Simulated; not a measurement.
# B_Si in Si3N4 (P6_3/m), charge +1, part 2 of 2

One charge state (+1) of a substitutional impurity in Si3N4 (P6_3/m), run in a cell of 126 host atoms with 1 Si taken out and 1 B put in.

Plane-wave PAW DFT, PBEsol; relaxation and single points of a defect supercell at fixed charge in a uniform background.

So far: The structure; Geometry, PBEsol.

## Step 3: Single point

Level of this step: plane-wave PAW DFT, PBEsol; single point of a charged defect supercell on the structure relaxed with PBEsol; PAW set soft_1.

Defect states can disperse in a cell of this size, so the energy is taken again at a 2×2×2 shifted mesh, on the relaxed structure. This run also reports how far each state near the gap is spread, and the spin density at the nuclei.

The sampling is now a 2×2×2 shifted mesh.

Contents of qp1_M2.point/input.yaml:

```yaml
crystal:
  checkpoint: "../qp1_M2.relax.run"
  host: checkpoint
total_charge: 1
basis:
  ecutwfc: 420
  xc_grid: 2
hamiltonian:
  xc: pbesol
  pseudopotentials: { kind: paw, paw: { folder: soft_1 }, xc_functional: pbe }
kpoints:
  mp_grid: { grid: [2, 2, 2], shift: [0.5, 0.5, 0.5] }
magnetization:
  spin_polarized: true
  initial_magnetization: 2
  spin_locking: { lock_magnetization: hard }
scf:
  occupations: { method: fermi_dirac, width: 0.01 }
  max_iter: 100
output:
  forces: true
  eigenvalues: true
  charged_corrections:
    epsilon: [4.29, 4.29, 4.37]
    static_epsilon: [8.29, 8.29, 8.25]
    defect_position: [0.352834, 0.473222, 0.583333]
  eigenstates: { localisation: true }
  populations: true
  efg: {}
checkpoint:
  read: "../qp1_M2.relax.run"
  write: "../qp1_M2.point.run"
  compress: false
  write_wavefunctions: false
  write_every: 100000
```

Run with:

```
$ dft run input.yaml --threads 8 --pin off --max-ram 22609MiB --backend cpu --events-out ev --progress --plain --runs-dir out
```

Numbers of over 12 decimals in the logs are rounded to 6 here.

Output:

```text
[...]
crystal.checkpoint: the structure is that of <dir>, a `relax` run, at its step 7: its result, under pbesol at a charge of 1 e; 126 atoms read, 0 with a starting moment; crystal.structure_sha256 for this input is
[...]
Crystal: 126 atoms, lattice volume = 1318.628 Å³
Basis set: ecut = 420 eV, 25805 PW (Γ), exchange–correlation on 180×180×120 points (8 copies of the dense FFT grid, shifted against one another)
Bands: 414, of which v1, the nominal top of the filled ones, is band 287 counted from 1 (286 counted from 0)
Symmetry: 1 space group operations
[...]
k-points: 4 of 8 (time reversal used)
[...]
Stability of the state it starts from, as read at its close in the collinear treatment: not read negative (Ritz values of 1 − χ₀K, real part plus size of imaginary part, from 1.0 to 1.3, by its mixing steps under no symmetry); [...]
Starting moments: Σ|m| = 2 μB on 126 of 126 sites; this step starts from the density that it was given
[...]
iter 1 solved again at ethr=1.21e-5 eV; its pass at ethr=3.10e-3 eV (dr2=6.93e-2 eV) is discarded
[...]
SCF iter  10: F=-60500.704145 eV  HF=-60500.704145 eV  |F-HF|=2.97e-9  |Δ(HF+E_count)|=   5.81e-9  Δρ=2.95e-7 (↑2.63e-7 ↓2.95e-7)  dr2=4.48e-9  dr2_m=1.45e-10  M=2.000 μB ∫|m|=2.170 μB  ethr=8.48e-12  ⟨swp⟩=3.1  Hψ=7346  notcnv=0
SCF 1 converged in 10 iterations: F = -60500.704145 eV  dr2 = 4.48e-9
[...]
SCF converged after 10 iterations
[...]
Magnetization: 2.0000 μB (288.0000 up, 286.0000 down)
Absolute magnetization: 2.1716 μB (∫|ρ↑−ρ↓|, with the PAW one-centre terms)
[...]
Per-site moments (μB) at R_I (Å): [(-0.000151846, 0.717028), (-0.000558746, 0.715555), (-0.000142731, 0.717115), [... 123 left out ...]
Free energy (F): -60500.704145 eV
[...]
Internal energy: -60500.703726 eV  (E = F + TS)
E sigma→0 (E₀):  -60500.703936 eV
Entropy (-TS):   -0.000420 eV (-0.003 meV/atom)
Fermi energy:    7.881518 (↑ 10.223672, ↓ 7.822212) eV
[...]
--- Forces (eV/Å), atoms counted from 1 ---
  atom   1  Si     0.02741382    -0.03817189     0.00105429
  atom   2  Si     0.01041713    -0.01621134     0.01615963
  [... 41 atoms left out ...]
  atom  44  B      0.02582809    -0.03176017     0.00310799
  [... 7 atoms left out ...]
  atom  52  Si    -0.02041864     0.11042929    -0.01481812
  [... 3 atoms left out ...]
  atom  56  Si    -0.08231717    -0.04868963     0.00780164
  [... 5 atoms left out ...]
  atom  62  N      0.03089168    -0.03574760    -0.00717547
  [... 4 atoms left out ...]
  atom  67  N     -0.04145686    -0.02414838    -0.00524307
  [... 3 atoms left out ...]
  atom  71  N     -0.01155915     0.03372592    -0.01260411
  [... 14 atoms left out ...]
  atom  86  Si     0.01107801    -0.00893630    -0.01746658
  [... 2 atoms left out ...]
  atom  89  Si     0.03097185    -0.03144904     0.00348195
  [... 23 atoms left out ...]
  atom 113  N     -0.01061379     0.03210545     0.01993355
  [... 13 atoms left out ...]
  max |Σ_I F_I| component: 6.28e-6 eV/Å
--- PAW observables at the nuclei: V_zz in 10²¹ V/m², potentials from the cell's mean, atoms counted from 1 ---
  [... 2 lines on atoms farther from the defect left out ...]
  atom   2  Si V_zz =    +1.487014   η = 0.5902   by run symmetry: allowed
            electrostatic potential = -1359.577553 V   contact ρ = 12820.750268 e/Å³   contact ρ_s (e/Å³): all electrons -0.076247, valence -0.075790
  [... 82 lines on atoms farther from the defect left out ...]
  atom  44  B  V_zz =    -0.073671   η = 0.5504   by run symmetry: allowed
[...]
atom  52  Si V_zz =    +1.461794   η = 0.3344   by run symmetry: allowed
[...]
atom  56  Si V_zz =    -0.792743   η = 0.0785   by run symmetry: allowed
[...]
atom  62  N  V_zz =    -0.945258   η = 0.9539   by run symmetry: allowed
[...]
atom  67  N  V_zz =    -4.046881   η = 0.2589   by run symmetry: allowed
[...]
atom  71  N  V_zz =    -3.878019   η = 0.5245   by run symmetry: allowed
[...]
atom  86  Si V_zz =    +1.484122   η = 0.5937   by run symmetry: allowed
[...]
atom  89  Si V_zz =    -0.768610   η = 0.5510   by run symmetry: allowed
[...]
atom 113  N  V_zz =    -3.877351   η = 0.5218   by run symmetry: allowed
[...]
F Makov-Payne    = n/a  (the rows are of the electrons' constant alone; dft place-levels tells what screens the charge)
[...]
--- Band table (eV; the first three rows and the last of 8) ---
[...]
[... further k-points left out ...]
--- Löwdin populations: 126 sites ---
  site symbol       q [e]    m [muB]
     0     Si      2.6402    -0.0014
     1     Si      2.6446    -0.0065
  [... 41 atoms left out ...]
    43      B      2.6910    -0.0177
  [... 7 atoms left out ...]
    51     Si      2.6467    -0.0070
  [... 3 atoms left out ...]
    55     Si      2.6473    -0.0072
  [... 5 atoms left out ...]
    61      N      5.6394     0.2882
  [... 4 atoms left out ...]
    66      N      5.7017     0.1036
  [... 3 atoms left out ...]
    70      N      5.6996     0.1222
  [... 14 atoms left out ...]
    85     Si      2.6444    -0.0065
  [... 2 atoms left out ...]
    88     Si      2.6504    -0.0050
  [... 23 atoms left out ...]
   112      N      5.6995     0.1220
  [... 13 atoms left out ...]
  spilling = 0.013889 (of n_electrons = 574.000000)
```

Run time: 5.4 min. Hardware: 8 threads of Arm Neoverse V2, shared host; peak memory 16 GiB; 37 min of CPU time.

Under PBEsol at a 2×2×2 shifted mesh the largest force component on this structure is 0.11 eV/Å, so it isn't at rest in these settings.

From eigenstates.tsv, first k-point; energies on the run's zero. The participation number counts the atoms that a state is spread over, of 126; bands count from 0.

| spin | band | energy (eV) | occupation | participation | largest share on | share |
| --- | --- | --- | --- | --- | --- | --- |
| down | 280 | 7.500 | 1.00 | 24.0 | N106 | 0.07 |
| down | 281 | 7.546 | 1.00 | 45.5 | N66 | 0.06 |
| down | 282 | 7.564 | 1.00 | 41.5 | N66 | 0.06 |
| down | 283 | 7.655 | 1.00 | 59.2 | N71 | 0.04 |
| down | 284 | 7.705 | 1.00 | 32.3 | N64 | 0.07 |
| down | 285 | 7.771 | 0.99 | 43.1 | N66 | 0.06 |
| down | 286 | 7.872 | 0.01 | 34.5 | N67 | 0.09 |
| down | 287 | 7.936 | 0.00 | 11.0 | N62 | 0.26 |
| down | 288 | 12.584 | 0.00 | 103.8 | Si88 | 0.02 |
| down | 289 | 12.595 | 0.00 | 108.7 | Si48 | 0.02 |
| down | 290 | 12.658 | 0.00 | 106.5 | Si16 | 0.02 |
| up | 282 | 7.506 | 1.00 | 60.6 | N82 | 0.03 |
| up | 283 | 7.556 | 1.00 | 54.3 | N113 | 0.05 |
| up | 284 | 7.645 | 1.00 | 29.5 | N65 | 0.08 |
| up | 285 | 7.662 | 1.00 | 29.8 | N21 | 0.08 |
| up | 286 | 7.750 | 1.00 | 69.4 | N113 | 0.03 |
| up | 287 | 7.781 | 1.00 | 57.5 | N24 | 0.04 |
| up | 288 | 12.577 | 0.00 | 104.1 | Si88 | 0.02 |
| up | 289 | 12.588 | 0.00 | 107.8 | Si48 | 0.02 |
| up | 290 | 12.652 | 0.00 | 106.7 | Si16 | 0.02 |
| up | 291 | 12.842 | 0.00 | 62.8 | Si2 | 0.05 |
| up | 292 | 12.900 | 0.00 | 81.0 | Si15 | 0.03 |

Under PBEsol at the first k-point of a 2×2×2 shifted mesh, the highest filled state is spin up, spread over 58 of 126 atoms, and the lowest empty one, 0.09 eV above it, is spin down, spread over 34 of 126 atoms.

Valence electrons by atom (Löwdin), nearest atoms first, with the excess over far atoms of the same element, which can also hold differences between inequivalent host sites (the log counts sites from 0):

| atom | distance from the centre (Å) | electrons | excess |
| --- | --- | --- | --- |
| B44 | 0.04 | 2.691 | - |
| N113 | 1.59 | 5.700 | -0.194 |
| N62 | 1.60 | 5.639 | -0.255 |
| N71 | 1.60 | 5.700 | -0.194 |
| N67 | 1.64 | 5.702 | -0.192 |
| Si86 | 2.86 | 2.644 | 0.004 |
| Si2 | 2.87 | 2.645 | 0.005 |
| Si52 | 2.94 | 2.647 | 0.007 |

The largest moments in the atoms' spheres: N62 0.17, N71 0.07, N113 0.07, N104 0.06, N20 0.06, N67 0.06 μB.

Contact couplings A = (2/3) μ0 ge μB gN μN ρs / (2S h), for each element's most abundant magnetic isotope:

| atom | isotope | distance from the centre (Å) | contact spin density (e/Å³) | A (MHz) |
| --- | --- | --- | --- | --- |
| Si56 | 29Si | 2.95 | -0.107 | 7.0 |
| Si52 | 29Si | 2.94 | -0.0976 | 6.4 |
| B44 | 11B | 0.04 | -0.0560 | -5.9 |
| Si2 | 29Si | 2.87 | -0.0762 | 5.0 |
| Si86 | 29Si | 2.86 | -0.0762 | 5.0 |
| Si89 | 29Si | 2.96 | -0.0557 | 3.7 |
| Si47 | 29Si | 2.97 | -0.0555 | 3.7 |
| Si49 | 29Si | 3.01 | -0.0508 | 3.3 |
| Si91 | 29Si | 3.00 | -0.0505 | 3.3 |
| N62 | 14N | 1.60 | 0.127 | 3.0 |

From the caveats of place-levels on the PBEsol run of this state at a 2×2×2 shifted mesh, each cut to its opening words:

- charge +1 (2 μB): it parts from the run at its places by a charge that spreads by about 2.7 Å along one vector (1.5 Å or more is wide), by its potential at epsilon [4.29, 4.29, [...]
- charge +1 (2 μB): its alignment with the host at atomic sites is doubtful: the mean over the far sites moves by +0.0593 eV from their farther parts to their nearer, more than [...]
- charge +1 (2 μB): its moments are held at its close (magnetization.spin_locking), by a field of 0.010 eV a Bohr magneton, and its energy and levels are of the state that this [...]

## Step 4: Results

| Item | Value |
| --- | --- |
| charge | +1 |
| total moment | 2.00 μB, locked in the input |
| energy gained in the first finished relaxation of this state as set up | 5.51 eV, from the randomly displaced start |
| largest displacement from the ideal sites | 0.14 Å |
| neighbours of B44 | N 1.60, N 1.61, N 1.61, N 1.61, Si 2.86, Si 2.86 Å |
| move of B44 off its site | 0.04 Å |
| highest filled state at the first k-point | spin up, spread over 58 of 126 atoms |
| lowest empty state at the first k-point | 0.09 eV above it, spin down, spread over 34 of 126 atoms |
| largest moment in an atom's sphere | 0.17 μB on N62 |

What this shows: At charge +1 the cell relaxes by 5.51 eV from its start (a figure that depends in part on that start) in its first finished relaxation; after the last one (PBEsol) atoms stand up to 0.14 Å from the ideal sites; at the first k-point the highest filled state is spread over 58 of 126 atoms and the lowest empty one lies 0.09 eV above it. place-levels (PBEsol) holds charge +1 at 0 μB (lowest) and 2 μB (0.04 eV over the lowest), and puts (+1/0) at 0.00 eV (with band filling) above the valence top, with a gap of 4.19 eV. The energy fell by 5.509 eV from the randomly displaced start; against the sites as typed, N113 ends farthest off, by 0.14 Å, once the mean shift is taken out. Under PBEsol the spin or a carrier reads as spread out; as far as it is, those hyperfine couplings shrink as the cell grows and aren't those of a centre alone. Limits: the images are only 8.7 Å apart; PBEsol makes the gap too small and tends to spread out bound carriers; force components of up to 0.11 eV/Å remain in a run at the final settings.

[Logs are printed without paths, hosts, clocks, repeated set-up lines and the standing remarks that a program may print on its own settings, such as how far it seeks lower states.]

[Hosts, paths, dates, database ids (printed as entryN), source tags and the programs' standing remarks are cut or masked in the printed files.]

[A defect's name tells the site on which it was built; relaxed atoms can leave that site.]

[For some hosts the program warned that the k-mesh of the response run may be too coarse for force constants and the static dielectric constant; such warnings are not shown here.]
